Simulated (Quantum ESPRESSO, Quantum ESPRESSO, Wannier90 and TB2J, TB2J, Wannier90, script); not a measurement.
# TB2J couplings of FeSb against self-consistent energies

How well do couplings taken about one state of FeSb predict the energy of another order?

Method: PBE, plane waves, collinear spins, in Quantum ESPRESSO, Wannier90 and TB2J.

Report form: the programs' logs are mostly left out.

The database entry behind the starting cell differs from later determinations by our own check (0.1 to 0.3 % short, probably kX units), so it need not match the best structure at ambient conditions.

**1. The starting structure**

Symmetry: P6_3/mmc, No. 194, hexagonal system. The conventional cell has a = 4.060 Å, b = 4.060 Å, c = 5.130 Å, α = 90.00°, β = 90.00°, γ = 120.00°. Nearest to Fe lie 2 Fe at 2.56 Å and 6 Sb at 2.67 Å. Nearest to Sb lie 6 Fe at 2.67 Å. Farther neighbours are not listed.

As a file:

```cif
data_structure
_symmetry_space_group_name_H-M 'P 1'
_symmetry_Int_Tables_number 1
_cell_length_a 4.0600
_cell_length_b 4.0600
_cell_length_c 5.1300
_cell_angle_alpha 90.000
_cell_angle_beta 90.000
_cell_angle_gamma 120.000
_cell_volume 73.23
loop_
_atom_site_label
_atom_site_type_symbol
_atom_site_fract_x
_atom_site_fract_y
_atom_site_fract_z
_atom_site_occupancy
Fe1 Fe 0.00000 0.00000 0.00000 1
Fe2 Fe 0.00000 0.00000 0.50000 1
Sb3 Sb 0.33333 0.66667 0.25000 1
Sb4 Sb 0.66667 0.33333 0.75000 1
```

The cell is taken from the Crystallography Open Database. 

**2. Collinear state**

Isotropic couplings come from the two spin channels of a collinear state, so this run has no spin–orbit coupling. It also sets the energy scale for the windows.

Starting order: parallel moments.

scf.in

```
&control
  calculation = 'scf', prefix = 'w', outdir = './tmp', pseudo_dir = './pseudo'
/
&system
  ibrav = 0, nat = 4, ntyp = 2
  ecutwfc = 68
  occupations = 'smearing', smearing = 'fd', degauss = 0.003675
  nbnd = 47
  nspin = 2
  starting_magnetization(1) = 0.262
/
&electrons
  conv_thr = 1e-09, mixing_beta = 0.4, mixing_mode = 'local-TF', electron_maxstep = 100
/
CELL_PARAMETERS angstrom
 4.06000000 0.00000000 0.00000000
 -2.03000000 3.51606314 0.00000000
 0.00000000 0.00000000 5.13000000
ATOMIC_SPECIES
 Fe 1.0 Fe.upf
 Sb 1.0 Sb.upf
ATOMIC_POSITIONS crystal
 Fe 0.00000000 0.00000000 0.00000000
 Fe 0.00000000 0.00000000 0.50000000
 Sb 0.33333333 0.66666667 0.25000000
 Sb 0.66666667 0.33333333 0.75000000
K_POINTS automatic
 4 4 3 0 0 0
```

Launch:

```sh
$ OMP_NUM_THREADS=1 mpirun -n 4 pw.x -nk 4 -in scf.in > scf.out
```

Elapsed: 37 s, on 4 MPI ranks of Arm Neoverse V1, shared host.

Read from the output:

```
Fermi energy           : 14.74 eV
magnetization          : 3.5 μB
absolute magnetization : 4.22 μB
```

Spin moment in the sphere by atom:

| atom | spin moment in the sphere (μB) |
| --- | --- |
| Fe1 | 1.89 |
| Fe2 | 1.89 |
| Sb3 | -0.08 |
| Sb4 | -0.08 |

The run ends ferromagnetic, in the typed pattern.

**3. States on the Wannier mesh**

This interface needs every point of a uniform mesh, without symmetry, and many empty states for the outer window.

nscf.in

```
&control
  calculation = 'nscf', prefix = 'w', outdir = './tmp', pseudo_dir = './pseudo', verbosity = 'low'
/
&system
  ibrav = 0, nat = 4, ntyp = 2
  ecutwfc = 68
  occupations = 'smearing', smearing = 'fd', degauss = 0.003675
  nbnd = 72
  nspin = 2
  starting_magnetization(1) = 0.262
  nosym = .true., noinv = .true.
/
&electrons
  conv_thr = 1e-09, mixing_beta = 0.4, mixing_mode = 'local-TF', electron_maxstep = 100, diago_full_acc = .true.
/
CELL_PARAMETERS angstrom
 4.06000000 0.00000000 0.00000000
 -2.03000000 3.51606314 0.00000000
 0.00000000 0.00000000 5.13000000
ATOMIC_SPECIES
 Fe 1.0 Fe.upf
 Sb 1.0 Sb.upf
ATOMIC_POSITIONS crystal
 Fe 0.00000000 0.00000000 0.00000000
 Fe 0.00000000 0.00000000 0.50000000
 Sb 0.33333333 0.66666667 0.25000000
 Sb 0.66666667 0.33333333 0.75000000
K_POINTS crystal
27
 0.0000000000 0.0000000000 0.0000000000 0.03703704
 0.0000000000 0.0000000000 0.3333333333 0.03703704
 0.0000000000 0.0000000000 0.6666666667 0.03703704
 ... (the rest of the uniform mesh)
```

Launch:

```sh
$ OMP_NUM_THREADS=1 mpirun -n 4 pw.x -nk 4 -in nscf.in > nscf.out
```

It took 1.7 min on 4 MPI ranks.

**4. The interface to Wannier90, spin up**

Overlaps and projections are written for Wannier90; the same call with spin_component = 'down' serves the other channel.

pw2wan.in

```
&inputpp
  outdir = './tmp', prefix = 'w', seedname = 'w_up'
  write_mmn = .true., write_amn = .true., spin_component = 'up'
/
```

Launch:

```sh
$ OMP_NUM_THREADS=1 mpirun -n 4 pw2wannier90.x -in pw2wan.in > pw2wannier90_up.out
```

Run time: 14 s. Hardware: 4 MPI ranks.

**5. Subspace and localisation, spin up**

Wannier90 first disentangles the subspace, then fixes the gauge.

w_up.win

```
num_wann = 26
num_bands = 54
exclude_bands = 1-18
dis_win_max = 42.47
dis_froz_max = 16.74
dis_num_iter = 200
dis_conv_tol = 1e-7
dis_mix_ratio = 0.8
num_iter = 100
conv_tol = 1e-6
conv_window = 4
num_print_cycles = 50
guiding_centres = true
write_hr = true
write_xyz = true
begin projections
f=0.000000,0.000000,0.000000:s;p;d
f=0.000000,0.000000,0.500000:s;p;d
f=0.333333,0.666667,0.250000:s;p
f=0.666667,0.333333,0.750000:s;p
end projections
begin unit_cell_cart
ang
 4.06000000 0.00000000 0.00000000
 -2.03000000 3.51606314 0.00000000
 0.00000000 0.00000000 5.13000000
end unit_cell_cart
begin atoms_frac
Fe 0.00000000 0.00000000 0.00000000
Fe 0.00000000 0.00000000 0.50000000
Sb 0.33333333 0.66666667 0.25000000
Sb 0.66666667 0.33333333 0.75000000
end atoms_frac
mp_grid = 3 3 3
begin kpoints
 0.0000000000 0.0000000000 0.0000000000
 0.0000000000 0.0000000000 0.3333333333
 0.0000000000 0.0000000000 0.6666666667
 ... (the rest of the uniform mesh)
end kpoints
```

Launch:

```sh
$ OMP_NUM_THREADS=1 mpirun -n 4 wannier90.x w_up > wannier90_up.out
```

Read from the output:

```
gauge-invariant spread : 21.87 Å²
diagonal spread        : 0.003762 Å²
off-diagonal spread    : 6.466 Å²
total spread           : 28.34 Å²
```

**6. Wannier90, spin down**

w_dn.win is the same file as w_up.win; the overlaps are those of the other spin channel.

Launch:

```sh
$ OMP_NUM_THREADS=1 mpirun -n 4 wannier90.x w_dn > wannier90_dn.out
```

Read from the output:

```
gauge-invariant spread : 22.49 Å²
diagonal spread        : 0.003982 Å²
off-diagonal spread    : 6.883 Å²
total spread           : 29.38 Å²
```

**7. Couplings by TB2J, mesh 7×7×5**

TB2J builds Green's functions from the two spin models and rotates the on-site exchange splitting of each magnetic atom.

Launch:

```sh
$ OMP_NUM_THREADS=1 wann2J.py --posfile POSCAR --efermi 14.7362 --kmesh 7 7 5 --elements Fe --prefix_up w_up --prefix_down w_dn --emin -13.6 --nz 60 --rcut 8 --np 1 --output_path TB2J_results > tb2j.out
```

The first shells (meV; mean, least and largest); the sums below use all pairs:

| pair | distance (Å) | pairs | mean | least | largest |
| --- | --- | --- | --- | --- | --- |
| Fe-Fe | 2.565 | 4 | -13.9 | -33.6 | 5.73 |
| Fe-Fe | 4.060 | 12 | -29.3 | -72.3 | -1.17 |
| Fe-Fe | 4.802 | 24 | 2.23 | -11.6 | 12.1 |
| Fe-Fe | 5.130 | 4 | 3.45 | 1.27 | 5.64 |
| Fe-Fe | 6.542 | 24 | 1.21 | -5.16 | 11.1 |
| Fe-Fe | 7.032 | 12 | 1.26 | -0.0083 | 3.84 |
| Fe-Fe | 7.485 | 24 | 0.0480 | -5.50 | 4.79 |

A run on the coarser mesh 5×5×3 gave -9.78 meV for the first shell, so the couplings aren't converged in the mesh.

**8. Order with parallel moments ++**

Each order is converged on its own, with no rigid moments, to test what the couplings predict.

order.in

```
&control
  calculation = 'scf', prefix = 'w', outdir = './tmp', pseudo_dir = './pseudo'
/
&system
  ibrav = 0, nat = 4, ntyp = 2
  ecutwfc = 68
  occupations = 'smearing', smearing = 'fd', degauss = 0.003675
  nspin = 2
  starting_magnetization(1) = 0.262
/
&electrons
  conv_thr = 1e-07, mixing_beta = 0.25, mixing_mode = 'local-TF', electron_maxstep = 100
/
CELL_PARAMETERS angstrom
 4.06000000 0.00000000 0.00000000
 -2.03000000 3.51606314 0.00000000
 0.00000000 0.00000000 5.13000000
ATOMIC_SPECIES
 Fe 1.0 Fe.upf
 Sb 1.0 Sb.upf
ATOMIC_POSITIONS crystal
 Fe 0.00000000 0.00000000 0.00000000
 Fe 0.00000000 0.00000000 0.50000000
 Sb 0.33333333 0.66666667 0.25000000
 Sb 0.66666667 0.33333333 0.75000000
K_POINTS automatic
 9 9 6 0 0 0
```

Launch:

```sh
$ OMP_NUM_THREADS=1 mpirun -n 4 pw.x -nk 4 -in order.in > order.out
```

Run time: 1.8 min. Hardware: 4 MPI ranks; 7.3 min of CPU time.

The typed signs were kept, and the largest moment is 1.87 μB.

**9. Order antiferro q=(0,1/2,0) +−−+**

The next order is run with the same settings on a mesh of roughly like spacing.

order.in

```
&control
  calculation = 'scf', prefix = 'w', outdir = './tmp', pseudo_dir = './pseudo'
/
&system
  ibrav = 0, nat = 8, ntyp = 3
  ecutwfc = 68
  occupations = 'smearing', smearing = 'fd', degauss = 0.003675
  nspin = 2
  starting_magnetization(1) = 0.262
  starting_magnetization(2) = -0.262
/
&electrons
  conv_thr = 1e-07, mixing_beta = 0.25, mixing_mode = 'local-TF', electron_maxstep = 100
/
CELL_PARAMETERS angstrom
 4.06000000 0.00000000 0.00000000
 -4.06000000 7.03212628 0.00000000
 0.00000000 0.00000000 5.13000000
ATOMIC_SPECIES
 Fe1 1.0 Fe.upf
 Fe2 1.0 Fe.upf
 Sb 1.0 Sb.upf
ATOMIC_POSITIONS crystal
 Fe1 0.00000000 0.00000000 0.00000000
 Fe2 0.00000000 0.50000000 0.00000000
 Fe2 0.00000000 0.00000000 0.50000000
 Fe1 0.00000000 0.50000000 0.50000000
 Sb 0.33333333 0.33333333 0.25000000
 Sb 0.33333333 0.83333333 0.25000000
 Sb 0.66666667 0.16666667 0.75000000
 Sb 0.66666667 0.66666667 0.75000000
K_POINTS automatic
 10 5 6 0 0 0
```

Run time: 15 min. Hardware: 4 MPI ranks; 59 min of CPU time.

The typed signs were kept, and the largest moment is 1.98 μB.

**10. Order antiferro q=(0,1/2,0) +−+−**

Changes to order.in since step 9:

```diff
@@ -25,4 +25,4 @@
  Fe2 0.00000000 0.50000000 0.00000000
- Fe2 0.00000000 0.00000000 0.50000000
- Fe1 0.00000000 0.50000000 0.50000000
+ Fe1 0.00000000 0.00000000 0.50000000
+ Fe2 0.00000000 0.50000000 0.50000000
  Sb 0.33333333 0.33333333 0.25000000
```

The job ended after 13 min (4 MPI ranks).

The typed signs were kept, and the largest moment is 2.03 μB.

**11. Prediction against energy**

With E = −Σ J e·e over ordered pairs, the couplings give each order's energy by summing J times the product of the signs. Wavevectors q are fractions of the reciprocal vectors of the primitive cell. Both columns are counted from the first order, in meV a magnetic atom.

| order | largest moment (μB) | self-consistent | from the couplings |
| --- | --- | --- | --- |
| ferro ++ | 1.87 | 0.0 | 0.0 |
| antiferro q=(0,1/2,0) +−−+ | 1.98 | 134.3 | -87.8 |
| antiferro q=(0,1/2,0) +−+− | 2.03 | -64.7 | -62.4 |

**12. Results**

| Item | Value |
| --- | --- |
| energy of antiferro q=(0,1/2,0) +−−+ above the first order | 134.3 meV self-consistent, -87.8 meV from the couplings |
| energy of antiferro q=(0,1/2,0) +−+− above the first order | -64.7 meV self-consistent, -62.4 meV from the couplings |

What this shows: For antiferro q=(0,1/2,0) +−−+ the couplings predict -87.8 meV and the self-consistent runs give 134.3 meV, the opposite sign. For antiferro q=(0,1/2,0) +−+− the couplings predict -62.4 meV and the self-consistent runs give -64.7 meV, a ratio of 0.96. Of the orders run, antiferro q=(0,1/2,0) +−+− lies lowest, which the couplings don't find. The couplings aren't converged in the mesh, so the ratios are rough. Bonds that symmetry makes equal differ by up to 98 % of the largest coupling, so the Wannier model or TB2J's handling of it breaks the symmetry, and the couplings are unreliable; the predicted energies can change with the choice among symmetry-equal directions of an order. The couplings reach to 7.7 Å, describe small rotations about one state, and rest on the on-site splitting alone; TB2J also has known faults with misplaced Wannier centres. Other orders than these were not tried.

[Logs and program files are shortened in this print: banners, set-up blocks, solver, clock and traceback lines can be left out without a mark of their own.]

[Logs are printed without paths, hosts, clocks, repeated set-up lines and the standing remarks that a program may print on its own settings, such as how far it seeks lower states.]

[Hosts, paths, dates, database ids (printed as entryN), source tags and the programs' standing remarks are cut or masked in the printed files.]

[Where a cell is said to come from a database of computed structures, the database is the Materials Project.]

[Lattice constants of own cells that a recipe calls measured were typed without a cited source.]

[This study's Quantum ESPRESSO runs used version 7.5.]
